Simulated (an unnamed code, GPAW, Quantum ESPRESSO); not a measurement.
# Mg2Ge: valence-band photoemission, part 2 of 9

Wanted: projected DOS of Mg2Ge, weighted into photoemission and X-ray emission spectra, at several levels of theory.

unnamed code, Quantum ESPRESSO 7.5 and GPAW 26.7.0; DFT, PBE, plane-wave PAW, default files, scalar-relativistic (the session's first sound run).

So far: Starting point; The base run.

The database entry behind the starting cell differs from later determinations by our own check (0.1 to 0.3 % short, probably kX units), so it need not match the best structure at ambient conditions.

### 2. The base run (continued)

Electrostatic potential energy in the ac plane of a cell with a along [110], b along [-110] and c along [001] of the cube at fractional y = 0.000, with atoms of Ge and Mg within 0.2 Å of it. With pseudopotentials it is smooth inside the atoms' cores, unlike the true potential.

Ten even steps from '_' (-65 eV) to '@' (10 eV), each cell a mean:
```
==++##@@@@@@@@@@@@@@##++====**%%@@@@@@@@@@@@%%**==
++**%%@@@@%%%%%%@@@@%%**++**##@@@@@@%%%%@@@@@@##**
%%@@@@@@%%**==**%%@@@@%%%%%%@@@@%%##++++##%%@@@@%%
@@@@@@@@##..__::##@@@@@@@@@@@@@@%%==____==%%@@@@@@
@@@@@@@@**..__..##@@@@@@@@@@@@@@%%==____==%%@@@@@@
@@@@@@@@%%++==**%%@@@@@@@@@@@@@@%%##====##%%@@@@@@
@@@@@@@@@@%%%%%%@@@@@@@@@@@@@@@@@@%%%%%%%%@@@@@@@@
@@@@@@@@@@@@@@@@@@@@@@@@@@@@@@@@@@@@@@@@@@@@@@@@@@
@@@@@@@@@@@@@@@@@@@@@@@@@@@@@@@@@@@@@@@@@@@@@@@@@@
@@@@@@@@@@@@@@@@@@@@@@@@@@@@@@@@@@@@@@@@@@@@@@@@@@
@@@@@@@@%%######%%@@@@@@@@@@@@@@@@%%####%%@@@@@@@@
@@@@@@@@##--..--##@@@@@@@@@@@@@@%%**::::**%%@@@@@@
@@@@@@%%**..__..**@@@@@@@@@@@@@@%%--____==%%@@@@@@
@@@@@@@@##--..--##@@@@@@@@@@@@@@%%++....**%%@@@@@@
##%%@@@@%%##**##%%@@@@%%####%%@@@@%%####%%@@@@%%##
++++%%@@@@@@@@@@@@@@##++++++**%%@@@@@@@@@@@@%%**++
--==##@@@@@@@@@@@@@@##==--==++%%@@@@@@@@@@@@%%++==
```
Columns run along a (9.0 Å; values clipped at the 3rd and 97th percentile), rows up along c (6.4 Å), edges of the conventional cell, whose origin can differ from the input's. Atoms in or near the plane, at fractional coordinates: Ge at (0.00, 0.00), Ge at (0.50, 0.00), Mg at (0.25, 0.75), Mg at (0.75, 0.75), Mg at (0.25, 0.25), Mg at (0.75, 0.25).

ELF in the ac plane of a cell with a along [110], b along [-110] and c along [001] of the cube at fractional y = 0.000, with atoms of Ge and Mg within 0.2 Å of it. It is the smooth field of the valence electrons, not physical close to the nuclei.

Ten even steps from '_' (0.02) to '@' (0.67), each cell a mean:
```
__::**@@@@++--++@@@@**::__..==%%@@##====##@@##==..
--++%%@@++......++@@%%++--==**@@%%--....--%%@@**==
##%%@@##..--==--::##@@%%####@@@@--..====::==@@@@##
@@@@%%--::++==++::--%%@@@@@@@@**..========..**@@@@
****==..::++==++::..++******++--..========..--****
::::::....--==--__..::::::::::..__::====..__..::::
____......__..__......______......__..____......__
______..::------::..__________..::--------::..____
______..--======--..__________..::======--::..____
______..::::....::..__________..::::....::....____
........__..::..__..............____::::____......
====--....++++==....--======--::__--++++--__::--==
%%##**::::++--++::::**##%%####==..========..==##%%
%%@@@@==::==++==..==@@@@%%%%@@##::--++++--::%%@@@@
++##@@%%--..::..--%%@@##++**%%@@++..::::..**@@%%**
..==##@@##--..--%%@@##==..::++%%@@++::::++@@%%++::
__..++@@@@**==**@@@@++..____--##@@%%++++%%@@##--__
```
Columns run along a (9.0 Å), rows up along c (6.4 Å), edges of the conventional cell, whose origin can differ from the input's. Atoms in or near the plane, at fractional coordinates: Ge at (0.00, 0.00), Ge at (0.50, 0.00), Mg at (0.25, 0.75), Mg at (0.75, 0.75), Mg at (0.25, 0.25), Mg at (0.75, 0.25).

Recipe: projected DOS times atomic cross section and asymmetry factor (unpolarised light, 45° from the beam), occupied states only, Fermi edge at 77 K, a Lorentzian width of 0.1 eV growing by 0.05 eV per eV of binding energy, and a resolution of 0.3 eV. Curves are cut 10 eV under the photon energy, above any shell that the free atom's threshold puts out of reach, or at the lower edge of the window: 11.2 eV at 21.2 eV, 25.2 eV at 60 eV, 25.2 eV at 1486.7 eV, 25.2 eV at 5950 eV and 25.2 eV at 9251.7 eV. A star in tables and legends marks shells that hold the states left over by the projection (1.7 % of the filled ones), a stand-in for orbitals that the files don't project on. Matrix elements of the solid and inelastic losses aren't modelled, nor non-dipole terms, which matter above 3 keV.

Share of each shell in the spectrum's area (%), by photon energy:

| shell | 21.2 eV | 60 eV | 1486.7 eV | 5950 eV | 9251.7 eV |
| --- | --- | --- | --- | --- | --- |
| Ge 4s | 0.1 | 2.0 | 5.1 | 29.4 | 43.8 |
| Ge 4p | 94.8 | 2.2 | 7.1 | 18.4 | 19.9 |
| Ge 3d | 0.0 | 94.3 | 86.7 | 49.6 | 33.2 |
| Mg 3s | 4.6 | 1.2 | 1.0 | 2.6 | 3.0 |

Cross sections used, in Mb an electron:

| shell | 21.2 eV | 60 eV | 1486.7 eV | 5950 eV | 9251.7 eV |
| --- | --- | --- | --- | --- | --- |
| Ge 4s | 0.0022 | 0.075 | 7.4e-4 | 4.3e-5 | 1.6e-5 |
| Ge 4p | 0.73 | 0.023 | 3.6e-4 | 8.9e-6 | 2.3e-6 |
| Ge 3d | - | 0.46 | 0.0019 | 1.0e-5 | 1.7e-6 |
| Mg 3s | 0.12 | 0.058 | 1.8e-4 | 4.8e-6 | 1.4e-6 |

### 3. With spin–orbit coupling

This step: DFT, PBE, plane-wave PAW, default files, with spin-orbit coupling (unnamed code).

Spin–orbit coupling splits and shifts levels of heavy atoms, so the bands are solved again with spinors.

input.yaml reads:

```yaml
crystal:
  lattice:
    - [0.0, 3.189, 3.189]
    - [3.189, 0.0, 3.189]
    - [3.189, 3.189, 0.0]
  atoms:
    - { symbol: Ge, position: [0.0, 0.0, 0.0] }
    - { symbol: Mg, position: [0.75, 0.75, 0.75] }
    - { symbol: Mg, position: [0.25, 0.25, 0.25] }
kpoints:
  mp_grid: { grid: [10, 10, 10] }
  band_path:
    path:
      - [[0.0, 0.0, 0.0], [0.5, 0.0, 0.5], [0.625, 0.25, 0.625]]
      - [[0.375, 0.375, 0.75], [0.0, 0.0, 0.0], [0.5, 0.5, 0.5], [0.5, 0.25, 0.75], [0.5, 0.0, 0.5]]
    npoints: 15
scf:
  occupations: { method: fermi_dirac, width: 0.05 }
  n_extra_bands: 20
hamiltonian:
  xc: pbe
  pseudopotentials: { kind: paw_fr }
output:
  forces: true
  stress: true
  dos:
    projected: true
    de: 0.05
    e_range: [-30, 12]
    nscf_kmesh: { grid: [18, 18, 18] }
    method: { smearing: { sigma: 0.08, scheme: gaussian } }
  fatbands: true
magnetization:
  noncollinear: true
  spin_orbit: true
```

Started as:

```console
dft run input.yaml --threads 4 --pin off --max-ram 8192MiB --backend cpu --events-out ev --progress --plain --runs-dir out
```

Numbers of over 12 decimals in the logs are rounded to 6 here.

The program printed:

```text
[...]
non-collinear run that drives no moment, with spin-orbit: no starting moment large enough to seed its density (crystal.atoms[].spin), no starting occupations that ask for one, no magnetisation constraint and no magnetic field, so the semilocal B_xc is pinned to zero
Crystal: 3 atoms, lattice volume = 64.862 Å³
Basis set: ecut = 420 eV, 1243 PW (Γ), exchange–correlation on 64×64×64 points (8 copies of the dense FFT grid, shifted against one another)
Bands: 54, of which v1, the nominal top of the filled ones, is band 34 counted from 1 (33 counted from 0)
Symmetry: 48 space group operations + 48 with time reversal
[...]
k-points: 47 of 1000
Projection manifold: j_resolved (fully-relativistic pseudo-atomic orbitals)
[...]
SCF iter   1: F=—  HF=-8143.667150 eV  |F-HF|=—  |Δ(HF+E_count)|=         —  Δρ=3.28e-2  dr2=5.48e-1  dr2_m=0.00e0 (ungated)  ethr=3.10e-3  |M|=0.00e0 ∫|m|=0.00e0 μB  |m|>n=0.0e0 m-floor=0.0e0 τ_xc=0.0e0  β_m=0.30  ⟨swp⟩=7.0  Hψ=6361  notcnv=0  defer=262
[...]
SCF iter   7: F=-8143.592763 eV  HF=-8143.592763 eV  |F-HF|=1.37e-9  |Δ(HF+E_count)|=   1.34e-8  Δρ=2.17e-6  dr2=1.19e-9  dr2_m=0.00e0 (ungated)  ethr=2.94e-10  |M|=0.00e0 ∫|m|=0.00e0 μB  |m|>n=0.0e0 m-floor=0.0e0 τ_xc=0.0e0  ⟨swp⟩=10.3  Hψ=6434  notcnv=0
SCF 1 converged in 7 iterations: F = -8143.592763 eV  dr2 = 1.19e-9
[...]
NSCF: frozen V_eff on 92 k-points
[...]
SCF converged after 7 iterations
Magnetization: |M| = 0.0000 μB,  M = (+0.0000, +0.0000, +0.0000) μB
Absolute magnetization: 0.0000 μB (∫|m|)
  site 0: m = (+0.0000, +0.0000, +0.0000) μB, |m| = 0.0000 μB  (R = 1.14 Å)
  site 1: m = (+0.0000, +0.0000, +0.0000) μB, |m| = 0.0000 μB  (R = 1.14 Å)
  site 2: m = (+0.0000, +0.0000, +0.0000) μB, |m| = 0.0000 μB  (R = 1.14 Å)
Free energy (F): -8143.592763 eV
[...]
Internal energy: -8143.592068 eV  (E = F + TS)
E sigma→0 (E₀):  -8143.592416 eV
Entropy (-TS):   -0.000695 eV (-0.232 meV/atom)
Fermi energy:    7.042125 eV
[...]
--- Stress (GPa, compression-positive) ---
        1.048243       0.000000       0.000000
       -0.000000       1.048243       0.000000
        0.000000       0.000000       1.048243
  P = ⅓ Tr σ = 1.0482 GPa (10.482 kbar)
--- Band table (eV; the first three rows and the last of 47) ---
  k-point 0: bands = [... 30 lower, 6.9872, 6.9872, 6.9872, 6.9872, 7.9857, 7.9857, 9.7481, 9.7481, ... 16 higher]
  k-point 1: bands = [... 30 lower, 6.7589, 6.7589, 6.8793, 6.8793, 8.5394, 8.5394, 9.9412, 9.9412, ... 16 higher]
  k-point 2: bands = [... 30 lower, 6.5343, 6.5343, 6.6515, 6.6515, 8.4842, 8.4842, 10.2118, 10.2118, ... 16 higher]
  k-point 46: bands = [... 30 lower, 3.6067, 3.6067, 4.2730, 4.2730, 9.1629, 9.1629, 9.8006, 9.8006, ... 16 higher]
```

The job ended after 1.7 min (4 threads of Arm Neoverse N1, shared host; peak memory 0.95 GiB; 6.7 min of CPU time).

This step gave:

* free energy: -8143.5928 eV
* energy at zero smearing: -8143.5924 eV
* smearing term TS: 6.95e-4 eV
* Fermi energy: 7.042 eV
* pressure: 1.048 GPa
* gap on the k-mesh: 0.08460 eV
* gap on the path: 0.0846 eV
* least direct gap on the path: 0.9985 eV

The electronic bands at the labelled points (eV, zero at the valence-band maximum; v1 is the highest filled band, c1 the lowest empty one):

| point | v4 | v3 | v2 | v1 | c1 | c2 | c3 | c4 |
| --- | --- | --- | --- | --- | --- | --- | --- | --- |
| Γ | 0.00 | 0.00 | 0.00 | 0.00 | 1.00 | 1.00 | 2.76 | 2.76 |
| 0.47 of the way | -1.30 | -1.30 | -1.22 | -1.22 | 1.43 | 1.43 | 1.89 | 1.89 |
| X | -2.11 | -2.11 | -2.04 | -2.04 | 0.09 | 0.09 | 0.50 | 0.50 |
| 0.47 of the way | -2.65 | -2.65 | -2.00 | -2.00 | 0.31 | 0.31 | 1.21 | 1.21 |
| U | -3.57 | -3.57 | -1.74 | -1.74 | 0.66 | 0.66 | 3.07 | 3.07 |
| jump to K | -3.57 | -3.57 | -1.74 | -1.74 | 0.66 | 0.66 | 3.07 | 3.07 |
| 0.47 of the way | -2.24 | -2.24 | -0.54 | -0.54 | 2.18 | 2.18 | 3.62 | 3.62 |
| Γ | 0.00 | 0.00 | 0.00 | 0.00 | 1.00 | 1.00 | 2.76 | 2.76 |
| 0.47 of the way | -0.53 | -0.53 | -0.41 | -0.41 | 1.41 | 1.41 | 3.22 | 3.22 |
| L | -0.85 | -0.85 | -0.74 | -0.74 | 0.96 | 0.96 | 2.70 | 2.70 |
| 0.47 of the way | -2.53 | -2.53 | -1.47 | -1.47 | 2.20 | 2.20 | 2.25 | 2.25 |
| W | -3.71 | -3.71 | -2.76 | -2.76 | 2.71 | 2.71 | 3.68 | 3.68 |
| 0.53 of the way | -2.71 | -2.71 | -2.44 | -2.44 | 0.96 | 0.96 | 1.48 | 1.48 |
| X | -2.11 | -2.11 | -2.04 | -2.04 | 0.09 | 0.09 | 0.50 | 0.50 |

Of the projections kept (Ge s, Ge p, Mg s, not projected), the largest for each band there; the rest of the weight can lie on other orbitals:

| point | v4 | v3 | v2 | v1 | c1 | c2 | c3 | c4 |
| --- | --- | --- | --- | --- | --- | --- | --- | --- |
| Γ | Ge p 0.97 | Ge p 0.97 | Ge p 0.97 | Ge p 0.97 | Ge s 0.54 | Ge s 0.54 | not projected 1.00 | not projected 1.00 |
| X | Ge p 0.94 | Ge p 0.94 | Ge p 0.93 | Ge p 0.93 | not projected 0.99 | not projected 0.99 | Mg s 0.97 | Mg s 0.97 |
| U | Ge p 0.74 | Ge p 0.74 | Ge p 0.93 | Ge p 0.93 | not projected 0.62 | not projected 0.62 | not projected 0.54 | not projected 0.54 |
| K | Ge p 0.74 | Ge p 0.74 | Ge p 0.93 | Ge p 0.93 | not projected 0.62 | not projected 0.62 | not projected 0.54 | not projected 0.54 |
| Γ | Ge p 0.97 | Ge p 0.97 | Ge p 0.97 | Ge p 0.97 | Ge s 0.54 | Ge s 0.54 | not projected 1.00 | not projected 1.00 |
| L | Ge p 0.95 | Ge p 0.95 | Ge p 0.95 | Ge p 0.95 | Mg s 0.74 | Mg s 0.74 | not projected 1.00 | not projected 1.00 |

The DOS has structure finer than the step of the table below, so its rows give means over 2 eV, whole bins alone (the curve runs from -25.8 to 6.69 eV). Peaks (eV: height): total -24.0: 18.5, -23.5: 32.6; Ge 4p -4.2: 1.50, -2.0: 1.76, -1.7: 1.63, -1.4: 1.54; Ge 4s -8.2: 2.15; Mg 3s -8.5: 0.428, -4.2: 0.723, 1.8: 0.794, 2.9: 0.497; Mg 3p* 2.9: 1.48, 3.6: 1.74, 5.1: 1.69, 6.1: 1.73.

* holds the states left over by the projection beside any projected weight of its own. Table of DOS by E, zero at the valence-band maximum; means over each step; values in states/eV/cell:

| E (eV) | total | Ge 4p | Ge 4s | Mg 3s | Mg 3p* | Ge 3d |
| --- | --- | --- | --- | --- | --- | --- |
| -24 | 5.00 | 3.4e-5 | 0 | 7.6e-4 | 1.5e-5 | 5.00 |
| -22 | 0 | 0 | 0 | 0 | 0 | 0 |
| -20 | 0 | 0 | 0 | 0 | 0 | 0 |
| -18 | 0 | 0 | 0 | 0 | 0 | 0 |
| -16 | 0 | 0 | 0 | 0 | 0 | 0 |
| -14 | 0 | 0 | 0 | 0 | 0 | 0 |
| -12 | 0 | 0 | 0 | 0 | 0 | 0 |
| -10 | 0.195 | 0.00373 | 0.105 | 0.0854 | 4.2e-4 | 0 |
| -8 | 0.805 | 0.00900 | 0.646 | 0.142 | 0.00809 | 3.3e-5 |
| -6 | 6.4e-4 | 4.2e-4 | 0 | 2.2e-4 | 3.8e-6 | 0 |
| -4 | 1.12 | 0.728 | 0.0665 | 0.306 | 0.0187 | 1.1e-4 |
| -2 | 1.50 | 1.21 | 0.0414 | 0.142 | 0.104 | 1.4e-4 |
| 0 | 0.557 | 0.354 | 0.00632 | 0.0643 | 0.132 | 6.1e-5 |
| 2 | 1.58 | 0.156 | 0.0763 | 0.497 | 0.850 | 3.5e-4 |
| 4 | 1.68 | 0.175 | 0.0261 | 0.278 | 1.20 | 1.8e-4 |

Side by side:

| quantity | this run | base run | difference |
| --- | --- | --- | --- |
| gap on the path (eV) | 0.0846 | 0.1483 | -0.0637 |
| least direct gap on the path (eV) | 0.9985 | 1.0613 | -0.0628 |
| gap on the k-mesh (eV) | 0.084602 | 0.14826 | -0.0637 |

One result that differs is the gap on the path, 0.0846 eV against 0.148 eV.

(Part 2 of 9 ends here.)

[Logs are printed without paths, hosts, clocks, repeated set-up lines and the standing remarks that a program may print on its own settings, such as how far it seeks lower states.]

[Hosts, paths, dates, database ids (printed as entryN), source tags and the programs' standing remarks are cut or masked in the printed files.]

[Maps of the electrostatic potential energy from the unnamed code leave out the sawtooth potential of an applied field or a dipole correction, so their vacuum need not be flat; work functions include it.]

[Peak lists hold at most the 14 tallest peaks of each spectrum; further lines can be left out.]
